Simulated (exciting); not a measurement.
# LaGaO3: the O K edge from the Bethe–Salpeter equation, part 2 of 2

Aim: the O K absorption edge of LaGaO3 with the electron–hole interaction treated explicitly, and what each term of the kernel does.

exciting sodium; X-ray absorption, core-level Bethe-Salpeter equation, exchange and statically screened direct term, Tamm-Dancoff, all-electron LAPW+lo LDA.

So far. Step 6 (Exchange alone): Maxima (height): 4.8 eV (0.77), 9.5 eV (0.62), 11.0 eV (0.56), 13.0 eV (0.45) and 18.2 eV (0.17). The spectrum differs from the independent-particle run by 3 % r.m.s. Step 7 (Direct term alone): Maxima (height): 1.6 eV (1.01), 6.6 eV (0.48), 7.6 eV (0.47) and 10.0 eV (0.29). The spectrum differs from the singlet run by 4 % r.m.s.

### 8. Another input

In this try the input is made faulty on purpose, to show what that does.

input.xml

```
<input>
  <title>LaGaO3</title>
  <structure speciespath="." autormt="false" epslat="1.0e-5">
    <crystal>
      <basevect>5.2868719857 3.0523769641 8.4813927426</basevect>
      <basevect>-5.2868719857 3.0523769641 8.4813927426</basevect>
      <basevect>0.0000000000 -6.1047539283 8.4813927426</basevect>
    </crystal>
    <species speciesfile="La.xml" rmt="2.336">
      <atom coord="0.2482240000 0.2482240000 0.2482240000"/>
      <atom coord="0.7482240000 0.7482240000 0.7482240000"/>
    </species>
    <species speciesfile="Ga.xml" rmt="2.123">
      <atom coord="0.9963950000 0.9963950000 0.9963950000"/>
      <atom coord="0.4963950000 0.4963950000 0.4963950000"/>
    </species>
    <species speciesfile="O.xml" rmt="1.539">
      <atom coord="0.1756960000 0.7426040000 0.3151800000"/>
      <atom coord="0.7426040000 0.3151800000 0.1756960000"/>
      <atom coord="0.3151800000 0.1756960000 0.7426040000"/>
      <atom coord="0.2426040000 0.6756960000 0.8151800000"/>
      <atom coord="0.6756960000 0.8151800000 0.2426040000"/>
      <atom coord="0.8151800000 0.2426040000 0.6756960000"/>
    </species>
  </structure>
  <groundstate do="skip" xctype="LDA_PW" ngridk="3 3 3" rgkmax="6.5" gmaxvr="14" nempty="8" swidth="0.001" maxscl="100" epsengy="1e-5"/>
  <xs xstype="BSE" ngridk="2 2 2" ngridq="2 2 2" vkloff="0.097 0.273 0.493" rgkmax="6.5" nempty="69" gqmax="3" lmaxapwwf="5" lmaxemat="2" broad="0.01654" tevout="true">
    <energywindow intv="18.052 19.669" points="439"/>
    <screening screentype="full" nempty="8"/>
    <BSE xas="true" xasspecies="3" xasatom="1" xasedge="K" bsetype="singlet" nstlxas="1 65"/>
    <qpointset>
      <qpoint>0 0 0</qpoint>
    </qpointset>
    <plan>
      <doonly task="scrgeneigvec"/>
      <doonly task="scrwritepmat"/>
      <doonly task="screen"/>
      <doonly task="scrcoulint"/>
    </plan>
  </xs>
</input>
```

input.xml for the last start (plan only)

```
  <plan>
    <doonly task="bse"/>
  </plan>
```

Started as:

```console
$ OMP_NUM_THREADS=1 mpirun -n 2 exciting
$ OMP_NUM_THREADS=2 exciting
```

Numbers of over 12 decimals in the logs are rounded to 6 here.

Output:

```text
| EXCITING SODIUM started for task scrgeneigvec ( 401)                         =
One-shot GS runs for BSE calculations
One-shot GS runs for k+qmt/2 grids
Info(xsgeneigvec): Generating eigenvectors for Q-point      1
Using screening GS parameters.
Info(xsgeneigvec): Generation of eigenvectors finished
| EXCITING SODIUM started for task scrwritepmat ( 420)                         =
Info(writepmatxs): Momentum matrix elements finished
Info(scrwritepmat): Momentum matrix elements for screening finished
| EXCITING SODIUM started for task screen ( 430)                               =
[...]
Info(setup_bse_block): Setting up RR part of hamiltonian
Info(setup_bse_block): Singlet spin state
Info(bse): Diagonalizing RR Hamiltonian (TDA)
Info(bse): Invoking Lapack routine ZHEEVR
      1040 eigen solutions found in the interval:
         i1=       1 i2=    1040
Info(bse): Writing excition energies and oscillator strengths to text file.
Info(makespectrum_dist): Making spectrum using formula for coupling with time reversed AR basis.
Info(makespectrum_dist): Using formalism for vanishing momentum transfer.
Info(writederived): Writing quantities derived from the macroscopic dielectric function.
Info(bselauncher): Spectrum finished for iqmt=  1
Info(bselauncher): All done for BSE type singlet
```

Wall time 2.6 min (2 MPI ranks of Arm Neoverse V2, shared host).

The input has a fault: far too few empty states in the screening. Against the singlet run the r.m.s. difference is 157 %. Moving the earlier curve by -5.4 eV leaves 72 %. The highest maximum lies at -3.4 eV (2.18), against 1.7 eV (1.00). The first bright state moves from -0.20 to -4.27 eV. Too few states underscreen, so the attraction is too strong.

| E (eV) | first run | this run |
| --- | --- | --- |
| -8.0 | 0.01 | 0.05 |
| -7.0 | 0.01 | 0.08 |
| -6.0 | 0.01 | 0.17 |
| -5.0 | 0.02 | 0.61 |
| -4.0 | 0.02 | 1.90 |
| -3.0 | 0.03 | 1.45 |
| -2.0 | 0.05 | 0.77 |
| -1.0 | 0.12 | 0.29 |
| 0.0 | 0.50 | 0.24 |
| 1.0 | 0.87 | 0.17 |
| 2.0 | 0.96 | 0.14 |
| 3.0 | 0.78 | 0.13 |
| 4.0 | 0.47 | 0.14 |
| 5.0 | 0.25 | 0.25 |
| 6.0 | 0.36 | 0.14 |
| 7.0 | 0.46 | 0.12 |
| 8.0 | 0.48 | 0.09 |
| 9.0 | 0.30 | 0.12 |
| 10.0 | 0.30 | 0.10 |
| 11.0 | 0.27 | 0.07 |
| 12.0 | 0.26 | 0.05 |
| 13.0 | 0.15 | 0.04 |
| 14.0 | 0.10 | 0.04 |
| 15.0 | 0.08 | 0.07 |
| 16.0 | 0.11 | 0.07 |
| 17.0 | 0.12 | 0.07 |
| 18.0 | 0.12 | 0.06 |
| 19.0 | 0.10 | 0.06 |
| 20.0 | 0.12 | 0.06 |
| 21.0 | 0.13 | 0.06 |
| 22.0 | 0.12 | 0.07 |

### 9. Ground state with other settings

In this try the input is made faulty on purpose, to show what that does.

input.xml, as its differences from that of step 8:

```diff
@@ -25,17 +25,3 @@
   </structure>
-  <groundstate do="skip" xctype="LDA_PW" ngridk="3 3 3" rgkmax="6.5" gmaxvr="14" nempty="8" swidth="0.001" maxscl="100" epsengy="1e-5"/>
-  <xs xstype="BSE" ngridk="2 2 2" ngridq="2 2 2" vkloff="0.097 0.273 0.493" rgkmax="6.5" nempty="69" gqmax="3" lmaxapwwf="5" lmaxemat="2" broad="0.01654" tevout="true">
-    <energywindow intv="18.052 19.669" points="439"/>
-    <screening screentype="full" nempty="8"/>
-    <BSE xas="true" xasspecies="3" xasatom="1" xasedge="K" bsetype="singlet" nstlxas="1 65"/>
-    <qpointset>
-      <qpoint>0 0 0</qpoint>
-    </qpointset>
-    <plan>
-      <doonly task="scrgeneigvec"/>
-      <doonly task="scrwritepmat"/>
-      <doonly task="screen"/>
-      <doonly task="scrcoulint"/>
-    </plan>
-  </xs>
+  <groundstate do="fromscratch" xctype="LDA_PW" ngridk="3 3 3" rgkmax="6.5" gmaxvr="14" nempty="8" swidth="0.001" maxscl="3" epsengy="1e-5"/>
 </input>
```

Started as:

```console
$ OMP_NUM_THREADS=1 mpirun -n 2 exciting
```

Output:

```text
EXCITING SODIUM started
********************************************************************************
* Ground-state run starting from atomic densities                              *
********************************************************************************
+ Starting initialization                                                      +
[... lattice and species ...]
 Spin treatment                             :    spin-unpolarised
 Number of Bravais lattice symmetries       :      12
 Number of crystal symmetries               :       6
 k-point grid                               :       3    3    3
 Total number of k-points                   :      10
 k-point set is reduced with crystal symmetries
 R^MT_min * |G+k|_max (rgkmax)              :       6.50000000
 Species with R^MT_min                      :       3 (O)
 Maximum |G+k| for APW functions            :       4.22352177
 Maximum |G| for potential and density      :      14.00000000
 G-vector grid sizes                        :      48    48    48
 Total number of G-vectors                  :   38089
 Maximum angular momentum used for
     APW functions                          :       8
     computing H and O matrix elements      :       8
     potential and density                  :       8
     inner part of muffin-tin               :       2
 Total nuclear charge                       :    -224.00000000
 Total electronic charge                    :     224.00000000
 Total core charge                          :     140.00000000
 Total valence charge                       :      84.00000000
 Number of empty states                     :       8
 Total number of valence states             :      51
 Maximum Hamiltonian size                   :    1127
 Maximum number of plane-waves              :    1049
 Total number of local-orbitals             :      78
 Exchange-correlation type                  :       3
     Perdew-Wang, Phys. Rev. B 45, 13244 (1992)
 Smearing scheme                            :    Gaussian
 Smearing width                             :       0.00100000
 Using multisecant Broyden potential mixing
+ Ending initialization                                                        +
********************************************************************************
* Groundstate module started                                                   *
********************************************************************************
 Output level for this task is set to normal
+ Self-consistent loop started                                                 +
 Density and potential initialised from atomic data
+ SCF iteration number :    1                                                  +
 Total energy                               :    -21303.37341787
 _______________________________________________________________
[...]
DOS at Fermi energy (states/Ha/cell)       :         0.00000000
 Electron charges :
     core                                   :       140.00000000
     core leakage                           :         0.01210168
     valence                                :        84.00000000
     interstitial                           :        17.02096599
     charge in muffin-tin spheres :
                  atom     1    La          :        53.31122625
                  atom     2    La          :        53.31122625
                  atom     3    Ga          :        28.99058500
                  atom     4    Ga          :        28.99058500
[...]
total charge in muffin-tins            :       206.97903401
     total charge                           :       224.00000000
 Estimated fundamental gap                  :         0.14424495
        valence-band maximum at    5      0.6667  0.3333  0.0000
     conduction-band minimum at    1      0.0000  0.0000  0.0000
 RMS change in effective potential (target) :  0.470995E-01  ( 0.100000E-05)
 Absolute change in total energy   (target) :   12.9979      ( 0.100000E-04)
 Charge distance                   (target) :  0.199238E-01  ( 0.100000E-04)
+ Reached self-consistent loops maximum :    3                                 +
 Total energy                               :    -21317.65602355
 _______________________________________________________________
 Fermi energy                               :         0.32582106
 Kinetic energy                             :     22571.95377043
 Coulomb energy                             :    -43299.66238534
 Exchange energy                            :      -569.93669060
 Correlation energy                         :       -20.01071805
 DOS at Fermi energy (states/Ha/cell)       :         0.00000000
 Electron charges :
     core                                   :       140.00000000
     core leakage                           :         0.01206810
     valence                                :        84.00000000
     interstitial                           :        17.34420360
     charge in muffin-tin spheres :
                  atom     1    La          :        53.36621465
                  atom     2    La          :        53.36621465
                  atom     3    Ga          :        29.05655757
                  atom     4    Ga          :        29.05655757
[...]
atom     9     O          :         6.96837533
                  atom    10     O          :         6.96837533
     total charge in muffin-tins            :       206.65579640
     total charge                           :       224.00000000
 Estimated fundamental gap                  :         0.12934411
        valence-band maximum at    5      0.6667  0.3333  0.0000
     conduction-band minimum at    1      0.0000  0.0000  0.0000
+ Self-consistent loop stopped                                                 +
 STATE.OUT is written
********************************************************************************
* Groundstate module stopped                                                   *
********************************************************************************
 Total time spent (seconds)                 :        46.95
- CAUTION! Warnings have been written in file WARNING.OUT !                    -
| EXCITING SODIUM stopped                                                      =
```

Wall time 48 s (2 MPI ranks).

No converged result was reached; the numbers in the log don't describe the system.

The fault put into the input: the self-consistent loop is cut at three steps.

### 10. The levels of theory side by side

| level | curve passes 0.15 (eV) | highest maximum (eV) | its height |
| --- | --- | --- | --- |
| IP | 1.1 | 4.7 | 0.78 |
| RPA | 1.1 | 4.8 | 0.77 |
| direct only | -0.9 | 1.6 | 1.01 |
| singlet | -0.8 | 1.7 | 1.00 |

| E (eV) | IP | RPA | direct only | singlet |
| --- | --- | --- | --- | --- |
| -4.0 | 0.01 | 0.01 | 0.02 | 0.02 |
| -3.0 | 0.01 | 0.01 | 0.03 | 0.03 |
| -2.0 | 0.02 | 0.02 | 0.06 | 0.05 |
| -1.0 | 0.03 | 0.03 | 0.13 | 0.12 |
| 0.0 | 0.05 | 0.05 | 0.55 | 0.50 |
| 1.0 | 0.14 | 0.13 | 0.91 | 0.87 |
| 2.0 | 0.32 | 0.30 | 0.97 | 0.96 |
| 3.0 | 0.51 | 0.49 | 0.76 | 0.78 |
| 4.0 | 0.68 | 0.66 | 0.46 | 0.47 |
| 5.0 | 0.73 | 0.74 | 0.25 | 0.25 |
| 6.0 | 0.28 | 0.28 | 0.36 | 0.36 |
| 7.0 | 0.34 | 0.33 | 0.46 | 0.46 |
| 8.0 | 0.40 | 0.39 | 0.47 | 0.48 |
| 9.0 | 0.54 | 0.53 | 0.29 | 0.30 |
| 10.0 | 0.52 | 0.53 | 0.29 | 0.30 |
| 11.0 | 0.54 | 0.56 | 0.26 | 0.27 |
| 12.0 | 0.38 | 0.39 | 0.26 | 0.26 |
| 13.0 | 0.44 | 0.45 | 0.14 | 0.15 |
| 14.0 | 0.25 | 0.26 | 0.10 | 0.10 |
| 15.0 | 0.16 | 0.16 | 0.08 | 0.08 |
| 16.0 | 0.12 | 0.12 | 0.11 | 0.11 |
| 17.0 | 0.16 | 0.16 | 0.12 | 0.12 |
| 18.0 | 0.16 | 0.17 | 0.12 | 0.12 |
| 19.0 | 0.15 | 0.16 | 0.10 | 0.10 |
| 20.0 | 0.12 | 0.12 | 0.12 | 0.12 |
| 21.0 | 0.15 | 0.15 | 0.13 | 0.13 |
| 22.0 | 0.18 | 0.19 | 0.12 | 0.12 |

### 11. What came out

```json
{
 "absorber and edge": "O K, atom 5",
 "surroundings": "2 Ga at 2.00 Å (bent, 158°, site symmetry 1)",
 "first bright state": "-0.20 eV from the Kohn–Sham onset, on this mesh",
 "highest maximum": "1.7 eV",
 "cost of the BSE run": "9.7 min on 2 MPI ranks of Arm Neoverse V2, shared host; the last task ran on as many threads"
}
```

What this shows: Is a core exciton bound? Undecided on this mesh: the first bright state (over 5 % of the brightest) lies at -0.20 eV from the Kohn–Sham onset and at -0.85 eV from the lowest bare transition of its own mesh. Exchange alone changes the independent-particle spectrum by 3 % r.m.s. Leaving exchange out of the full kernel changes the spectrum by 4 % r.m.s. With 8 k points the binding energies are rough, and fine structure above the first lines is partly noise of the mesh. Exchange and the short-range direct term aren't converged in the kernel cutoff. The zero comes from the unshifted 3×3×3 ground-state mesh; it is exact only where the band minimum lies on that mesh. The Kohn–Sham onset, 503 eV, is no photon energy: the scale needs a rigid shift. No quasiparticle correction widens the gap or stretches the bands. Vibrations and energy-dependent lifetimes are left out. The structure is a Materials Project entry, computed there, and may be a hypothetical form.

[Banner, clock and machine lines of the logs are left out without a mark of their own.]

[Logs are printed without paths, hosts, clocks, repeated set-up lines and the standing remarks that a program may print on its own settings, such as how far it seeks lower states.]

[Hosts, paths, dates, database ids (printed as entryN), source tags and the programs' standing remarks are cut or masked in the printed files.]
